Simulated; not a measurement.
# BiOBr (P4/nmm): the gap up the ladder of methods

What gap does each level of theory give for BiOBr (P4/nmm), and in what time?

Program: an electronic-structure code. Level of theory: density functionals, hybrids and G0W0, plane waves, PAW. Results are calculated unless marked as measured.

The database entry behind the starting cell differs from later determinations by our own check (0.1 to 0.3 % short, probably kX units), so it need not match the best structure at ambient conditions.

**1. Starting point**

The structure is tetragonal, space group P4/nmm (No. 129). Conventional cell: a = 3.916 Å, b = 3.916 Å, c = 8.077 Å, α = 90.00°, β = 90.00°, γ = 90.00°. Bi has 4 O at 2.32 Å and 4 Br at 3.18 Å nearest. Nearest to Br lie 4 Bi at 3.18 Å. O has 4 Bi at 2.32 Å nearest. Farther neighbours and most contacts between anions are not listed.

The cell and positions come from the Crystallography Open Database and are kept as given unless a step says otherwise. Spin-orbit coupling is left out unless a step names it. The default PAW set here is soft_2. Its files were made with PBE.

**2. LDA on the 6×6×4 mesh**

Levels along a band path and on the mesh show where this functional puts the band edges.

This step: DFT, LDA, plane waves, PAW.

The input, input.yaml:

```yaml
crystal:
  lattice:
    - [3.916, 0.0, 0.0]
    - [0.0, 3.916, 0.0]
    - [0.0, 0.0, 8.077]
  atoms:
    - { symbol: Bi, position: [0.0, 0.5, 0.154] }
    - { symbol: Bi, position: [0.5, 0.0, 0.846] }
    - { symbol: Br, position: [0.0, 0.5, 0.653] }
    - { symbol: Br, position: [0.5, 0.0, 0.347] }
    - { symbol: O, position: [0.0, 0.0, 0.0] }
    - { symbol: O, position: [0.5, 0.5, 0.0] }
kpoints:
  mp_grid: { grid: [6, 6, 4] }
  band_path:
    path:
      - [[0.0, 0.0, 0.0], [0.0, 0.5, 0.0], [0.5, 0.5, 0.0], [0.0, 0.0, 0.0], [0.0, 0.0, 0.5], [0.0, 0.5, 0.5], [0.5, 0.5, 0.5], [0.0, 0.0, 0.5]]
      - [[0.0, 0.5, 0.0], [0.0, 0.5, 0.5]]
      - [[0.5, 0.5, 0.0], [0.5, 0.5, 0.5]]
    npoints: 10
hamiltonian:
  xc: lda
scf:
  occupations: { method: fermi_dirac, width: 0.02 }
  n_extra_bands: 6
output:
  eigenvalues: true
  forces: true
  stress: true
  write_density: true
  write_potential: true
  elf: true
  volumetric_format: npy
```

The run is started by

```bash
$ dft run input.yaml --threads 3 --pin off --max-ram 64512MiB --backend cuda --events-out ev --progress --plain --runs-dir out --devices 1 --max-vram 24GiB  # rebuilt from the run's record
```

Numbers of over 12 decimals in the logs are rounded to 6 here.

Output:

```text
scf.n_extra_bands = 6 over 28 filled bands (N_el = 56.0): the run solves 34 bands
GPUs: using 1 of 1 available (devices: 1).
Engine: dft, x86_64-unknown-linux-gnu
Pseudopotentials: kind: paw
Pseudopotential: Bi, paw, valence charge 15, recommended cutoff 420 eV (normal), Bi.paw
Pseudopotential: Br, paw, valence charge 7, recommended cutoff 420 eV (normal), Br.paw
Pseudopotential: O, paw, valence charge 6, recommended cutoff 420 eV (normal), O.paw
Functional definition: SPW92
  exchange = slater_x
  correlation = pw_c
device memory: the entry about to start is reckoned to put 1.8 GiB on a device that reports 70.5 GiB free (of which the cap on the GPU budget leaves the run 24.0 GiB)
GPU FFT provider: cuFFT
GPU libraries: cuBLAS 13.8.2, cuFFT 12.4.0, cuSOLVER 12.3.4
Crystal: 6 atoms, lattice volume = 123.861 Å³
Basis set: ecut = 420 eV, 2419 PW (Γ)
Bands: 34, of which v1, the nominal top of the filled ones, is band 28 counted from 1 (27 counted from 0)
Symmetry: 16 space group operations
Space group: P4/nmm (ITA 129), of the structure as read, at distance tolerance 5.0e-5 Å
k-points: 30 of 144
Non-local potential: Bi, projectors of the file, l = 0: 2, l = 1: 2, l = 2: 2, l = 3: 2
Non-local potential: Br, projectors of the file, l = 0: 2, l = 1: 2, l = 2: 2
Non-local potential: O, projectors of the file, l = 0: 2, l = 1: 2, l = 2: 1
PAW form: soft (Blöchl's): semilocal exchange-correlation on the pseudo side does not see the compensation charge
PAW frozen core: Bi, regenerated for the run's functional, and the local potential with it (the file was generated under x = pbe(κ = 0.804, μ = 0.219515), c = pbe(β = 0.066725))
PAW frozen core: Br, regenerated for the run's functional, and the local potential with it (the file was generated under x = pbe(κ = 0.804, μ = 0.219515), c = pbe(β = 0.066725))
PAW frozen core: O, regenerated for the run's functional, and the local potential with it (the file was generated under x = pbe(κ = 0.804, μ = 0.219515), c = pbe(β = 0.066725))
PAW one-centre angular grid: Bi, 590 points (default); XC on 64 Gauss nodes
PAW one-centre angular grid: Br, 110 points (default); XC on 64 Gauss nodes
PAW one-centre angular grid: O, 110 points (default); XC on 64 Gauss nodes
Initial density: superposition of atomic densities (neutral atoms: chi_scale 0, normalization atom), corrected by the library's trained network
Initial wavefunctions: pseudopotential atomic-orbital guess
GPU buffer pool allocated for 39366 grid points (all kernels)
GPU transforms: local potential and band sums: pruned to the plane-wave sphere, on 27×27×54
Functional: x = slater, c = lda
SCF iter   1: F=—  HF=-30671.933052 eV  |F-HF|=—  |Δ(HF+E_count)|=         —  Δρ=1.13e-2  dr2=1.46e-1  ethr=1.77e-3  ⟨swp⟩=7.9  Hψ=4747  notcnv=0
preconditioner: auto → Resta (q_TF=auto, 2.390 Å⁻¹)  ε∞=3.4  [insulator: Δε(μ)=2.014 eV  Ē_g=16.276 eV  σ=0.020 eV  W_gap=1.00  n_scr=30 (ndim 8)  ℏωp=25.0 eV  f_vac=0.002  D(μ)=0.00/eV (n_scr^D=0)  ε∞_Penn≈3.4]
SCF iter   2: F=—  HF=-30671.904949 eV  |F-HF|=—  |Δ(HF+E_count)|=   2.81e-2  Δρ=4.39e-3  dr2=2.49e-2  ethr=2.61e-4  ⟨swp⟩=2.1  Hψ=1725  notcnv=0  defer=60
SCF iter   3: F=—  HF=-30671.899317 eV  |F-HF|=—  |Δ(HF+E_count)|=   5.63e-3  Δρ=8.69e-4  dr2=9.94e-4  ethr=4.45e-5  ⟨swp⟩=2.2  Hψ=1541  notcnv=0  defer=60
SCF iter   4: F=—  HF=-30671.898985 eV  |F-HF|=—  |Δ(HF+E_count)|=   3.32e-4  Δρ=9.61e-5  dr2=2.12e-5  ethr=1.77e-6  ⟨swp⟩=3.0  Hψ=1494  notcnv=0  defer=60
SCF iter   5: F=—  HF=-30671.899149 eV  |F-HF|=—  |Δ(HF+E_count)|=   1.64e-4  Δρ=3.24e-5  dr2=1.21e-6  ethr=3.79e-8  ⟨swp⟩=2.5  Hψ=1888  notcnv=0  defer=60
SCF iter   6: F=-30671.899149 eV  HF=-30671.899149 eV  |F-HF|=6.51e-8  |Δ(HF+E_count)|=   3.66e-8  Δρ=6.80e-6  dr2=9.05e-8  ethr=1.79e-10  ⟨swp⟩=16.7  Hψ=10252  notcnv=0
SCF 1 converged in 6 iterations: F = -30671.899149 eV  dr2 = 9.05e-8
[...]
device memory: the entry about to start is reckoned to put 4.3 GiB on a device that reports 71.0 GiB free (of which the cap on the GPU budget leaves the run 24.0 GiB)
NSCF: frozen V_eff on 93 k-points, pencils in batches of 32, up to order 152
SCF converged after 6 iterations
Free energy (F): -30671.899149 eV
Harris-Foulkes:  -30671.899149 eV  (|F-HF|=6.51e-8)
Internal energy: -30671.899149 eV  (E = F + TS)
E sigma→0 (E₀):  -30671.899149 eV
Fermi energy:    8.306097 eV
--- Per-component energies (eV) ---
  E_band       = -239.445950
  E_kinetic    = 1219.259034
  E_local      = -5452.994210  (includes V_loc(G=0)·N_el)
  E_nonlocal   = 1379.491108
  E_hartree    = 1989.996216
  E_xc         = -970.776235
  E_vxc        = -688.183022  (∫ρ·V_xc dr)
  E_paw        = -25321.046113  (= ΣΔE_a)
  E_vpaw       = -676.998164  (= ΣTr[D̂ρ^β])
  E_aug_tail   = 0.003955  (compensation charges beyond the density's cutoff)
  E_ewald      = -3516.430001
  E_core_change = 0.597096  (= ΣΔE_core)
  E_smearing   = -0.000000  (= −TS)
  E_closure    = 0.000000  (closes the sum)
  Σ components = -30671.899149   (vs F -30671.899149, Δ=0.00e0)
--- Forces (eV/Å), atoms counted from 1 ---
  atom   1  Bi     0.00000000     0.00000000    -0.05463397
  atom   2  Bi    -0.00000000     0.00000000     0.05463397
  atom   3  Br    -0.00000000     0.00000000     0.19224216
  atom   4  Br     0.00000000     0.00000000    -0.19224216
  atom   5  O      0.00000000     0.00000000     0.00000000
  atom   6  O     -0.00000000     0.00000000     0.00000000
  max |Σ_I F_I| component: 1.11e-16 eV/Å
--- Stress (GPa, compression-positive) ---
       -2.780043       0.000000      -0.000000
        0.000000      -2.780043       0.000000
       -0.000000       0.000000      -2.137687
  P = ⅓ Tr σ = -2.5659 GPa (-25.659 kbar)
--- Band table (eV; the first three rows and the last of 30) ---
  k-point 0: bands = [... 24 lower, 6.2317, 6.5008, 6.5008, 6.5691, 9.5244, 10.4353, 12.1103, 12.1103, ... 2 higher]
  k-point 1: bands = [... 24 lower, 6.2004, 6.6893, 6.6893, 6.8463, 9.3956, 10.0655, 12.0210, 12.0210, ... 2 higher]
  k-point 2: bands = [... 24 lower, 6.3014, 6.8157, 6.8157, 7.1213, 9.3356, 9.6180, 11.9350, 11.9350, ... 2 higher]
  k-point 29: bands = [... 24 lower, 6.1463, 6.1463, 6.2267, 6.2267, 11.2201, 11.2201, 12.4926, 12.4926, ... 2 higher]
```

Elapsed: 2.9 s, on 1 × NVIDIA H100 80GB HBM3 (shared by 3 runs) with 3 threads of AMD EPYC 7R13 (Zen 3), shared host; peak memory 1 GiB.

The column dr2 measures how far the density is from self-consistency, as an energy; F and HF (Harris–Foulkes) agree once it is small.

Numbers from this step:

```yaml
pressure: -2.566 GPa
filled_bands: 28
gap: 2.039 eV
valence_top_at: k = (0.000, 0.400, 0.500)
conduction_bottom_at: k = (0.000, 0.000, 0.400)
least_direct_gap: 2.214 eV
```

Over mesh and path the gap is 2.039 eV, from k = (0.000, 0.400, 0.500) to k = (0.000, 0.000, 0.400). The least direct gap found is 2.214 eV, at k = (0.000, 0.000, 0.500). On the 6×6×4 mesh alone the same run gives 2.110 eV, so that mesh misses an edge of LDA: 2.110 − 2.039 = +0.071 eV.

**3. LDA+SOC on the 6×6×4 mesh**

This run has two-component orbitals with spin-orbit coupling.

This step: DFT, LDA with spin-orbit coupling, plane waves, PAW.

input.yaml, the sections that differ from step 2:

```yaml
kpoints:
  mp_grid: { grid: [6, 6, 4] }
  band_path:
    path:
      - [0.0, 0.0, 0.0]
      - [0.0, 0.5, 0.0]
      - [0.5, 0.5, 0.0]
      - [0.0, 0.0, 0.5]
      - [0.0, 0.5, 0.5]
      - [0.5, 0.5, 0.5]
      - [0.0, 0.4, 0.5]
      - [0.0, 0.0, 0.4]
    npoints: 1
scf:
  occupations: { method: fixed }
  n_extra_bands: 12
magnetization:
  noncollinear: true
  spin_orbit: true
output:
  eigenvalues: true
  forces: true
  stress: true
# crystal, hamiltonian: as in step 2
```

Output:

```text
[...]
GPUs: using 1 of 1 available (devices: 1).
[...]
non-collinear run that drives no moment, with spin-orbit: no starting moment large enough to seed its density (crystal.atoms[].spin), no starting occupations that ask for one, no magnetisation constraint and no magnetic field, so the semilocal B_xc is pinned to zero
[...]
GPU FFT provider: cuFFT
GPU libraries: cuBLAS 13.8.2, cuFFT 12.4.0, cuSOLVER 12.3.4
Crystal: 6 atoms, lattice volume = 123.861 Å³
Basis set: ecut = 420 eV, 2419 PW (Γ)
Bands: 68, of which v1, the nominal top of the filled ones, is band 56 counted from 1 (55 counted from 0)
Symmetry: 16 space group operations + 16 with time reversal
[...]
k-points: 30 of 144
Projection manifold: j_resolved (fully-relativistic pseudo-atomic orbitals)
[...]
atom   2  Bi    -0.00000000     0.00000000    -0.06581522
  atom   3  Br    -0.00000000     0.00000000     0.18734534
  atom   4  Br     0.00000000     0.00000000    -0.18734534
  atom   5  O      0.00000000     0.00000000    -0.00000000
  atom   6  O     -0.00000000     0.00000000     0.00000000
  max |Σ_I F_I| component: 1.39e-17 eV/Å
--- Stress (GPa, compression-positive) ---
       -2.405285       0.000000      -0.000000
        0.000000      -2.405285       0.000000
       -0.000000       0.000000      -1.688748
  P = ⅓ Tr σ = -2.1664 GPa (-21.664 kbar)
--- Band table (eV; the first three rows and the last of 30) ---
  k-point 0: bands = [... 52 lower, 6.6570, 6.6570, 6.7035, 6.7035, 9.1874, 9.1874, 9.6618, 9.6618, ... 8 higher]
  k-point 1: bands = [... 52 lower, 6.8358, 6.8358, 6.9456, 6.9456, 9.0612, 9.0612, 9.4257, 9.4257, ... 8 higher]
  k-point 2: bands = [... 52 lower, 6.9565, 6.9565, 7.1907, 7.1907, 9.0289, 9.0289, 9.0617, 9.0617, ... 8 higher]
  k-point 29: bands = [... 52 lower, 6.1420, 6.1420, 6.1420, 6.1420, 10.6511, 10.6511, 10.6511, 10.6511, ... 8 higher]
[key lines of the parts left out:]
SCF converged after 9 iterations
Magnetization: |M| = 0.0000 μB,  M = (+0.0000, +0.0000, +0.0000) μB
Free energy (F): -30751.529901 eV
Fermi energy:    7.242951 eV
```

Wall time 5.2 s (1 × NVIDIA H100 80GB HBM3 (shared by 3 runs) with 3 threads); peak memory 1 GiB; 11 s of CPU time.

This step gave:

```
pressure             : -2.166 GPa
gap                  : 1.698 eV
valence top at       : k = (0.000, 0.400, 0.500)
conduction bottom at : k = (0.000, 0.000, 0.400)
least direct gap     : 1.838 eV
```

Over mesh and listed points the gap is 1.698 eV, from k = (0.000, 0.400, 0.500) to k = (0.000, 0.000, 0.400). The least direct gap found is 1.838 eV, at k = (0.000, 0.000, 0.500). On the 6×6×4 mesh alone the same run gives 1.786 eV, so that mesh misses an edge of LDA+SOC: 1.786 − 1.698 = +0.088 eV. LDA+SOC against LDA: 1.698 − 2.039 = −0.341 eV, with the same mesh, set of files (read in its fully relativistic form for the spin-orbit run) and cutoff, and both edges at the same k points. The spin-orbit run sees mesh and listed points alone, so its gap is an upper bound: the coupling can move an edge off these points, and the change over the zone, its sign included where it is small, is not known.

**4. r2SCAN on the 6×6×4 mesh**

r2SCAN is a meta-GGA: it depends on the kinetic-energy density as well as on the density and its gradient.

This step: DFT, r2SCAN, plane waves, PAW.

Changes to input.yaml since step 3:

```diff
@@ -26,9 +26,6 @@
 hamiltonian:
-  xc: lda
+  xc: r2scan
 scf:
   occupations: { method: fixed }
-  n_extra_bands: 12
-magnetization:
-  noncollinear: true
-  spin_orbit: true
+  n_extra_bands: 6
 output:
```

Output:

```text
[...]
GPUs: using 1 of 1 available (devices: 1).
[...]
GPU FFT provider: cuFFT
GPU libraries: cuBLAS 13.8.2, cuFFT 12.4.0, cuSOLVER 12.3.4
Crystal: 6 atoms, lattice volume = 123.861 Å³
Basis set: ecut = 500 eV, 3133 PW (Γ), exchange–correlation on 120×120×240 points (64 copies of the dense FFT grid, shifted against one another)
[...]
k-point 0: bands = [... 24 lower, 6.2009, 6.4870, 6.4870, 6.6558, 10.1290, 11.0143, 12.7461, 12.7461, ... 2 higher]
  k-point 1: bands = [... 24 lower, 6.2286, 6.6631, 6.6631, 6.9026, 9.9951, 10.6925, 12.6607, 12.6607, ... 2 higher]
  k-point 2: bands = [... 24 lower, 6.3156, 6.7821, 6.7821, 7.1379, 9.8975, 10.3352, 12.5789, 12.5789, ... 2 higher]
  k-point 29: bands = [... 24 lower, 6.1310, 6.1310, 6.1696, 6.1696, 11.7856, 11.7856, 13.1569, 13.1569, ... 2 higher]
[key lines of the parts left out:]
SCF converged after 7 iterations
Free energy (F): -31547.212738 eV
Fermi energy:    7.296716 eV
P = ⅓ Tr σ = 1.4656 GPa (14.656 kbar)
```

The job ended after 3.5 s (1 × NVIDIA H100 80GB HBM3 (shared by 3 runs) with 3 threads; peak memory 1.1 GiB; 4.1 s of CPU time).

Numbers from this step:

```
pressure             : 1.466 GPa
gap                  : 2.546 eV
valence top at       : k = (0.000, 0.400, 0.500)
conduction bottom at : Z
least direct gap     : 2.760 eV
```

Over mesh and listed points the gap is 2.546 eV, from k = (0.000, 0.400, 0.500) to k = (0.000, 0.000, 0.500). The least direct gap found is 2.760 eV, at k = (0.000, 0.000, 0.500). On the 6×6×4 mesh alone the same run gives 2.601 eV, so that mesh misses an edge of r2SCAN: 2.601 − 2.546 = +0.055 eV. r2SCAN against LDA: 2.546 − 2.039 = +0.507 eV. The runs also differ in plane-wave cutoff (420 eV and 500 eV), and the conduction bottom lies at another k point, so how much of this comes from the functional alone is not known.

**5. HSE06 on the 4×4×2 mesh**

HSE06 mixes in a quarter of exact exchange at short range.

This step: DFT, HSE06, plane waves, PAW.

Changes to input.yaml since step 4:

```diff
@@ -13,3 +13,3 @@
 kpoints:
-  mp_grid: { grid: [6, 6, 4] }
+  mp_grid: { grid: [4, 4, 2] }
   band_path:
@@ -26,3 +26,3 @@
 hamiltonian:
-  xc: r2scan
+  xc: hse06
 scf:
@@ -32,3 +32 @@
   eigenvalues: true
-  forces: true
-  stress: true
```

Output:

```text
[...]
GPUs: using 1 of 1 available (devices: 1).
[...]
davidson cushion auto → on  (no smearing: the cushion is to keep the highest requested band from converging to the state above it; pin scf.eigensolver.cushion to override)
[...]
GPU FFT provider: cuFFT
GPU libraries: cuBLAS 13.8.2, cuFFT 12.4.0, cuSOLVER 12.3.4
Crystal: 6 atoms, lattice volume = 123.861 Å³
Basis set: ecut = 420 eV, 2419 PW (Γ)
[...]
Fermi energy:    6.821188 eV
[...]
--- Band table (eV; the first three rows and the last of 12) ---
  k-point 0: bands = [... 24 lower, 5.7195, 6.0300, 6.0300, 6.2279, 10.2529, 11.1762, 12.9589, 12.9589, ... 2 higher]
  k-point 1: bands = [... 24 lower, 5.7619, 6.3399, 6.3399, 6.7341, 10.0128, 10.4434, 12.7821, 12.7821, ... 2 higher]
  k-point 2: bands = [... 24 lower, 6.1908, 6.3717, 6.4501, 6.7628, 11.8940, 12.1822, 12.1920, 12.7025, ... 2 higher]
  k-point 11: bands = [... 24 lower, 5.5089, 5.5089, 5.6300, 5.6300, 11.9430, 11.9430, 13.4360, 13.4360, ... 2 higher]
[key lines of the parts left out:]
Free energy (F): -31506.443570 eV
```

Run time: 9.5 s. Hardware: 1 × NVIDIA H100 80GB HBM3 (shared by 3 runs) with 3 threads; peak memory 1.3 GiB; 18 s of CPU time.

Numbers from this step:

```
gap                     : 3.035 eV
valence top at          : k = (0.000, 0.400, 0.500)
conduction bottom at    : Z
least direct gap        : 3.279 eV
exact-exchange fraction : 0.25
```

Over mesh and listed points the gap is 3.035 eV, from k = (0.000, 0.400, 0.500) to k = (0.000, 0.000, 0.500). The least direct gap found is 3.279 eV, at k = (0.000, 0.000, 0.500). On the 4×4×2 mesh alone the same run gives 3.192 eV, so that mesh misses an edge of HSE06: 3.192 − 3.035 = +0.157 eV. HSE06 against LDA: 3.035 − 2.039 = +0.996 eV. The runs also differ in mesh (6×6×4 and 4×4×2), and the conduction bottom lies at another k point, so how much of this comes from the functional alone is not known.

**6. PBE0 on the 4×4×2 mesh**

PBE0 mixes in a quarter of exact exchange at all distances.

This step: DFT, PBE0, plane waves, PAW.

Changes to input.yaml since step 5:

```diff
@@ -26,3 +26,3 @@
 hamiltonian:
-  xc: hse06
+  xc: pbe0
 scf:
```

Output:

```text
[...]
GPUs: using 1 of 1 available (devices: 1).
[...]
GPU FFT provider: cuFFT
GPU libraries: cuBLAS 13.8.2, cuFFT 12.4.0, cuSOLVER 12.3.4
Crystal: 6 atoms, lattice volume = 123.861 Å³
Basis set: ecut = 420 eV, 2419 PW (Γ)
Bands: 34, of which v1, the nominal top of the filled ones, is band 28 counted from 1 (27 counted from 0)
Symmetry: 16 space group operations
[...]
k-points: 12 of 32
[...]
Fermi energy:    6.464120 eV
[...]
--- Band table (eV; the first three rows and the last of 12) ---
  k-point 0: bands = [... 24 lower, 5.3412, 5.6558, 5.6558, 5.8569, 10.5849, 11.5214, 13.3257, 13.3257, ... 2 higher]
  k-point 1: bands = [... 24 lower, 5.3753, 5.9716, 5.9716, 6.3796, 10.3385, 10.7688, 13.1440, 13.1440, ... 2 higher]
  k-point 2: bands = [... 24 lower, 5.8196, 6.0047, 6.0788, 6.4070, 12.2440, 12.5389, 12.5459, 13.0614, ... 2 higher]
  k-point 11: bands = [... 24 lower, 5.1194, 5.1194, 5.2448, 5.2448, 12.3031, 12.3031, 13.8042, 13.8042, ... 2 higher]
[key lines of the parts left out:]
Free energy (F): -31500.266198 eV
```

Elapsed: 34 s, on 1 × NVIDIA H100 80GB HBM3 (shared by 3 runs) with 3 threads; peak memory 1.3 GiB; 51 s of CPU time.

This step gave:

```yaml
gap: 3.708 eV
valence_top_at: k = (0.000, 0.400, 0.500)
conduction_bottom_at: Z
least_direct_gap: 3.959 eV
exact_exchange_fraction: 0.25
```

Over mesh and listed points the gap is 3.708 eV, from k = (0.000, 0.400, 0.500) to k = (0.000, 0.000, 0.500). The least direct gap found is 3.959 eV, at k = (0.000, 0.000, 0.500). On the 4×4×2 mesh alone the same run gives 3.874 eV, so that mesh misses an edge of PBE0: 3.874 − 3.708 = +0.166 eV. PBE0 against HSE06: 3.708 − 3.035 = +0.673 eV, with the same mesh, files and cutoff, and both edges at the same k points.

(Continued in part 2 of 2.)

[Paths, hosts, dates, memory and timing lines, banners, echoed tables and standing remarks are left out of the program output.]

[Logs are printed without paths, hosts, clocks, repeated set-up lines and the standing remarks that a program may print on its own settings, such as how far it seeks lower states.]

[Runs of the session that timed out or met a known fault of the program may be left out.]

[Cells called generated may have been cut or substituted from an entry of the Crystallography Open Database or the Materials Project.]

[Hosts, paths, dates, database ids (printed as entryN), source tags and the programs' standing remarks are cut or masked in the printed files.]

[Where an RPA ε∞ is given, it is that of the G0W0 mesh and is not shown converged in it. Names of k-points follow the symmetry that the program found, which can be lower than the space group named. Band edges on a path are those of the sampled points; other points can move an edge, and change direct to indirect where valleys lie close.]

[Hybrid gaps are those of their k-mesh and are not shown converged in it.]
